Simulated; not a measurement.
# MgF2 (P4_2/mnm): V_Mg, q = +1, part 2 of 2

How does the lattice of MgF2 (P4_2/mnm) respond to V_Mg at charge +1, and which states lie at the filling edge? The model is a cell of 36 host atoms with 1 Mg taken out.

Plane-wave PAW DFT, PBEsol; relaxation and single points of a defect supercell at fixed charge in a uniform background.

So far: The structure; Relaxing the atoms, PBEsol.

In doubt: warnings of the run leave room for a lower electronic state (step 2), so energies may not be the lowest and differences between runs may mislead.

### 2. Relaxing the atoms, PBEsol (continued)

Level of this step: plane-wave PAW DFT, PBEsol; relaxation of all atoms of a defect supercell at fixed charge in a uniform background; PAW set soft_1.

Relaxation path:

```
step  energy less that of the first step (eV)  largest force component (eV/Å)
   1                                   0.0000                          0.8721
   2                                  -0.2737                          0.7703
   3                                  -0.6265                          0.1698
   4                                  -0.6464                          0.2013
   5                                  -0.6538                          0.1644
   6                                  -0.6372                          0.1381
   7                                  -0.6581                          0.1119
   8                                  -0.6651                          0.0171
   9                                  -0.6651                          0.0172
```

Relaxation step 6 was tried and not accepted.

The atoms that moved most (Å, from the sites as typed, ahead of the random displacement, the mean shift of all atoms taken out):

```
atom      dx      dy      dz  length
 F20   0.082   0.205  -0.176   0.282
 F35  -0.067  -0.189   0.155   0.253
 F28  -0.185  -0.162  -0.001   0.246
 F33   0.168   0.172   0.012   0.241
 F24  -0.064  -0.125  -0.144   0.201
 F31   0.046   0.097   0.122   0.163
Mg25   0.009   0.007   0.140   0.141
Mg13  -0.009  -0.007  -0.134   0.134
```

Final coordinates:

```xyz
35
Lattice="4.6394 4.6394 0.0000 -4.6394 4.6394 0.0000 0.0000 0.0000 9.1909" Properties=species:S:1:pos:R:3 pbc="T T T"
Mg   -2.3235    2.3262    1.5326
Mg    2.3190    2.3274    1.5284
Mg   -0.0101    0.0006   -0.0005
Mg    0.0035    4.6443   -0.0061
F    -1.4360    3.2834    0.0572
F     3.2140    3.2529   -0.0008
F    -0.8908    0.9360    1.5324
F    -0.9052    5.5863    1.5204
F     1.4247    1.3892   -0.0096
F     1.4360    6.0088    0.0445
F    -3.7515    3.7203    1.5337
F     0.9010    3.7042    1.5282
Mg   -2.3315    2.3196    4.4599
Mg    2.3015    2.3415    4.6290
Mg    0.0038    0.0147    3.0662
Mg   -0.0067    4.6460    3.0517
F    -1.4463    3.2861    3.0177
F     3.2181    3.2561    3.0690
F    -0.9039    0.9306    4.5665
F    -0.8318    5.7628    4.4177
F     1.4199    1.4058    3.0643
F     1.4360    6.0051    3.0063
F    -3.7461    3.7220    4.5659
F     0.8451    3.6094    4.4499
Mg   -2.3134    2.3340    7.7976
Mg    2.3380    2.3129    7.6286
Mg    0.0001    0.0094    6.1286
F    -1.5953    3.0765    6.1241
F     3.1788    3.3046    6.1342
F    -0.8957    0.9365    7.6892
F    -0.8686    5.6556    7.7790
F     1.4609    1.3494    6.1211
F     1.5737    6.2257    6.1377
F    -3.7447    3.7198    7.6921
F     0.8426    3.5458    7.8125
```

The largest force component ends at 0.0172 eV/Å, within the tolerance of 0.02 eV/Å. The energy fell by 0.67 eV, counted from the randomly displaced start.

The atoms nearest to the centre after the run:

```
atom  distance (Å)
 F31         2.125
 F24         2.142
 F35         2.178
 F20         2.208
 F28         2.233
 F33         2.235
 Mg4         3.058
Mg16         3.076
```

### 3. Single point

The relaxed structure is kept and the sampling changed to a 2×2×2 shifted mesh. This run also reports how far each state near the gap is spread, and the spin density at the nuclei.

The sampling is now a 2×2×2 shifted mesh.

Input file qp1_M1.point/input.yaml:

```yaml
crystal:
  checkpoint: "../qp1_M1.relax_smeared.run"
  host: checkpoint
total_charge: 1
basis:
  ecutwfc: 420
  xc_grid: 2
hamiltonian:
  xc: pbesol
  pseudopotentials: { kind: paw, paw: { folder: soft_1 }, xc_functional: pbe }
kpoints:
  mp_grid: { grid: [2, 2, 2], shift: [0.5, 0.5, 0.5] }
magnetization:
  spin_polarized: true
  initial_magnetization: 1
  spin_locking: { lock_magnetization: hard }
scf:
  occupations: { method: fermi_dirac, width: 0.01 }
  max_iter: 60
output:
  forces: true
  eigenvalues: true
  charged_corrections:
    epsilon: [2.03, 2.03, 2.06]
    static_epsilon: [5.73, 5.73, 4.84]
    defect_position: [0.5, 0.5, 0.666667]
  eigenstates: { localisation: true }
  populations: true
  efg: {}
checkpoint:
  read: "../qp1_M1.relax_smeared.run"
  write: "../qp1_M1.point.run"
  compress: false
  write_wavefunctions: false
  write_every: 100000
```

On the command line:

```console
> dft run input.yaml --threads 4 --pin off --max-ram 7536MiB --backend cpu --events-out ev --progress --plain --runs-dir out
```

Numbers of over 12 decimals in the logs are rounded to 6 here.

Log:

```text
[...]
crystal.checkpoint: the structure is that of <dir>, a `relax` run, at its step 9: its result, under pbesol at a charge of 1 e; 35 atoms read, 0 with a starting moment; crystal.structure_sha256 for this input is
[...]
Crystal: 35 atoms, lattice volume = 395.646 Å³
Basis set: ecut = 420 eV, 7731 PW (Γ), exchange–correlation on 90×90×128 points (8 copies of the dense FFT grid, shifted against one another)
Bands: 174, of which v1, the nominal top of the filled ones, is band 139 counted from 1 (138 counted from 0)
Symmetry: 1 space group operations
[...]
k-points: 4 of 8 (time reversal used)
[...]
Starting moments: Σ|m| = 1 μB on 35 of 35 sites; this step starts from the density that it was given
[...]
SCF iter  19: F=-40291.723305 eV  HF=-40291.723305 eV  |F-HF|=5.94e-9  |Δ(HF+E_count)|=  8.15e-10  Δρ=1.99e-6 (↑1.40e-6 ↓1.99e-6)  dr2=1.36e-8  dr2_m=4.57e-9  M=1.000 μB ∫|m|=2.687 μB  ethr=5.37e-12  ⟨swp⟩=2.0  Hψ=2519  notcnv=0
SCF 1 converged in 19 iterations: F = -40291.723305 eV  dr2 = 1.36e-8
[...]
SCF converged after 19 iterations
Stability checked in part: among states of this total moment the steps that led to this state did not find it unstable. No probe was made; neither looks for a lower state of another moment (fixed_total_moment; see scf.lower_state_search)
Magnetization: 1.0000 μB (139.0000 up, 138.0000 down)
Absolute magnetization: 2.6907 μB (∫|ρ↑−ρ↓|, with the PAW one-centre terms)
[...]
Per-site moments (μB) at R_I (Å): [(-2.771154461829668e-5, 0.811326), (2.250898408554181e-6, 0.815290), (-0.000407753, 0.815657), [... 32 left out ...]
Free energy (F): -40291.723305 eV
[...]
Internal energy: -40291.713598 eV  (E = F + TS)
E sigma→0 (E₀):  -40291.718452 eV
Entropy (-TS):   -0.009707 eV (-0.277 meV/atom)
Fermi energy:    1.370175 (↑ 1.361414, ↓ 1.376349) eV
[...]
--- Forces (eV/Å), atoms counted from 1 ---
  atom   1  Mg     0.00419199     0.00410443     0.00003866
  atom   2  Mg     0.00012095    -0.00714437    -0.00322868
  [... 1 atom left out ...]
  atom   4  Mg    -0.00244565    -0.00309968     0.02940452
  [... 11 atoms left out ...]
  atom  16  Mg    -0.00728475     0.00280488    -0.03292989
  [... 3 atoms left out ...]
  atom  20  F      0.00446200    -0.00336398     0.01352285
  [... 3 atoms left out ...]
  atom  24  F     -0.02033212    -0.02256923     0.00806390
  [... 3 atoms left out ...]
  atom  28  F      0.01887683    -0.00702024     0.01520611
  atom  29  F     -0.00168324    -0.00715485    -0.00262645
  [... 1 atom left out ...]
  atom  31  F      0.01156755     0.02075580    -0.01501395
  atom  32  F     -0.00140748     0.00983059     0.00306116
  atom  33  F     -0.00131495     0.00349632     0.00180812
  [... 1 atom left out ...]
  atom  35  F      0.00670944    -0.00476158    -0.01496171
  max |Σ_I F_I| component: 3.88e-5 eV/Å
--- PAW observables at the nuclei: V_zz in 10²¹ V/m², potentials from the cell's mean, atoms counted from 1 ---
  [... 6 lines on atoms farther from the defect left out ...]
  atom   4  Mg V_zz =    +0.353857   η = 0.9404   by run symmetry: allowed
            electrostatic potential = -1099.915164 V   contact ρ = 7790.552165 e/Å³   contact ρ_s (e/Å³): all electrons -0.042450, valence -0.041842
  [... 22 lines on atoms farther from the defect left out ...]
  atom  16  Mg V_zz =    +0.375085   η = 0.7154   by run symmetry: allowed
[...]
atom  20  F  V_zz =    +9.889333   η = 0.4619   by run symmetry: allowed
[...]
atom  24  F  V_zz =    +7.016122   η = 0.4287   by run symmetry: allowed
[...]
atom  28  F  V_zz =   +23.121466   η = 0.3460   by run symmetry: allowed
[...]
atom  29  F  V_zz =    -2.591288   η = 0.8585   by run symmetry: allowed
[...]
atom  31  F  V_zz =    +3.798533   η = 0.5956   by run symmetry: allowed
[...]
atom  32  F  V_zz =    -2.717455   η = 0.8218   by run symmetry: allowed
[...]
atom  33  F  V_zz =   +23.106983   η = 0.3421   by run symmetry: allowed
[...]
atom  35  F  V_zz =    +8.370354   η = 0.4284   by run symmetry: allowed
[...]
F Makov-Payne    = n/a  (the rows are of the electrons' constant alone; dft place-levels tells what screens the charge)
[...]
--- Band table (eV; the first three rows and the last of 8) ---
[...]
[... further k-points left out ...]
--- Löwdin populations: 35 sites ---
  site symbol       q [e]    m [muB]
     0     Mg      8.3392    -0.0001
     1     Mg      8.3382     0.0000
  [... 1 atom left out ...]
     3     Mg      8.3327    -0.0022
  [... 11 atoms left out ...]
    15     Mg      8.3327     0.0020
  [... 3 atoms left out ...]
    19      F      7.5516    -0.2793
  [... 3 atoms left out ...]
    23      F      7.5764    -0.2406
  [... 3 atoms left out ...]
    27      F      7.4103     0.4720
    28      F      7.7356     0.0187
  [... 1 atom left out ...]
    30      F      7.5790     0.2601
    31      F      7.7370     0.0006
    32      F      7.4095     0.4734
  [... 1 atom left out ...]
    34      F      7.5564     0.2882
  spilling = 0.003722 (of n_electrons = 277.000000)
```

Run time: 38 s. Hardware: 4 threads of Arm Neoverse V2, shared host; peak memory 1.5 GiB; 2.4 min of CPU time.

Under PBEsol at a 2×2×2 shifted mesh the largest force component on this structure is 0.04 eV/Å.

States next to the filling edge at the first k-point, on the run's own zero (eigenstates.tsv). The participation number counts the atoms that a state is spread over, of 35; bands count from 0.

```
spin  band  energy (eV)  occupation  participation  largest share on  share
down   132        1.038        1.00           13.0               F35   0.15
down   133        1.075        1.00            8.4               F31   0.28
down   134        1.125        1.00           13.0               F30   0.20
down   135        1.178        1.00            9.1               F35   0.21
down   136        1.205        1.00           14.5               F23   0.12
down   137        1.339        0.98            4.8               F31   0.34
down   138        1.425        0.01            8.5               F35   0.23
down   139        1.794        0.00            2.5               F28   0.45
down   140        9.721        0.00           33.8                F7   0.04
down   141       10.952        0.00           33.1               F29   0.04
down   142       11.735        0.00           32.0               Mg2   0.05
  up   133        1.016        1.00           11.0               F12   0.19
  up   134        1.056        1.00            8.9               F24   0.26
  up   135        1.092        1.00           10.9               F23   0.23
  up   136        1.167        1.00           13.1               F24   0.18
  up   137        1.178        1.00           11.6               F20   0.22
  up   138        1.317        0.99            5.1               F24   0.35
  up   139        1.408        0.01            7.7               F20   0.25
  up   140        9.710        0.00           33.9                F7   0.04
  up   141       10.937        0.00           33.2               F29   0.04
  up   142       11.721        0.00           32.2               Mg2   0.04
  up   143       11.857        0.00           31.4                F7   0.05
```

Valence electrons by atom (Löwdin), nearest atoms first, with the excess over far atoms of the same element, which can also hold differences between inequivalent host sites (the log counts sites from 0):

```
atom  distance from the centre (Å)  electrons  excess
 F31                          2.12      7.579  -0.150
 F24                          2.14      7.576  -0.152
 F35                          2.18      7.556  -0.172
 F20                          2.21      7.552  -0.177
 F28                          2.23      7.410  -0.319
 F33                          2.23      7.409  -0.319
 Mg4                          3.06      8.333  -0.005
Mg16                          3.08      8.333  -0.005
```

The largest moments in the atoms' spheres: F33 0.45, F28 0.45, F35 0.26, F20 -0.25, F31 0.24, F24 -0.22 μB.

From the caveats of place-levels on the PBEsol run of this state at a 2×2×2 shifted mesh, each cut to its opening words:

- charge +1 (1 μB): it parts from the run at its places by a charge that spreads by about 2.3 Å along one vector (1.1 Å or more is wide), by its potential at epsilon [2.03, 2.03, [...]
- charge +1 (1 μB): a band-filling correction moves a carrier to the host's band edge, which changes its energy by -0.413 eV
- charge +1 (1 μB): its alignment with the host at atomic sites is doubtful: the mean over the far sites moves by +0.3269 eV from their farther parts to their nearer, more than [...]
- charge +1 (1 μB): its moments are held at its close (magnetization.spin_locking), by a field of 0.007 eV a Bohr magneton, and its energy and levels are of the state that this [...]

### 4. Outcome

| Quantity | Value |
| --- | --- |
| charge | +1 |
| total moment | 1.00 μB, locked in the input |
| energy gained in the first finished relaxation of this state as set up | 0.67 eV, from the randomly displaced start |
| largest displacement from the ideal sites | 0.28 Å |
| atoms nearest to the centre | F 2.12, F 2.14, F 2.18, F 2.21, F 2.23, F 2.23 Å |
| states at the filling edge | filled in part |
| largest moment in an atom's sphere | 0.45 μB on F33; 1 other comes within a tenth of that |

In words: At charge +1 the cell relaxes by 0.67 eV from its start (a figure that depends in part on that start) in its first finished relaxation; after the last one (PBEsol) atoms stand up to 0.28 Å from the ideal sites. place-levels (PBEsol) holds charge +1 at 1 μB, and puts (+1/0) at 0.00 eV (with band filling) above the valence top, with a gap of 6.89 eV. The energy fell by 0.665 eV from the randomly displaced start; against the sites as typed, F20 ends farthest off, by 0.28 Å, once the mean shift is taken out. Against a neutral run at the same places, place-levels reads the difference in charge as wide (2.34 Å where it is widest against the cell, wide from 1.14 Å); the carrier so read can be that of either run. Under PBEsol at a 2×2×2 shifted mesh, some levels at the filling edge are filled in part, under a smearing of 0.01 eV. Under PBEsol at a 2×2×2 shifted mesh, the place-levels run that reads this state adds a band-filling term of -0.41 eV, which it does where it finds carriers beyond a band edge of the host. Fixed occupations did not converge here, and a width of 0.01 eV did. Limits: the images are only 6.6 Å apart; PBEsol makes the gap too small and tends to spread out bound carriers.

[Logs are printed without paths, hosts, clocks, repeated set-up lines and the standing remarks that a program may print on its own settings, such as how far it seeks lower states.]

[Hosts, paths, dates, database ids (printed as entryN), source tags and the programs' standing remarks are cut or masked in the printed files.]

[A defect's name tells the site on which it was built; relaxed atoms can leave that site.]

[For some hosts the program warned that the k-mesh of the response run may be too coarse for force constants and the static dielectric constant; such warnings are not shown here.]
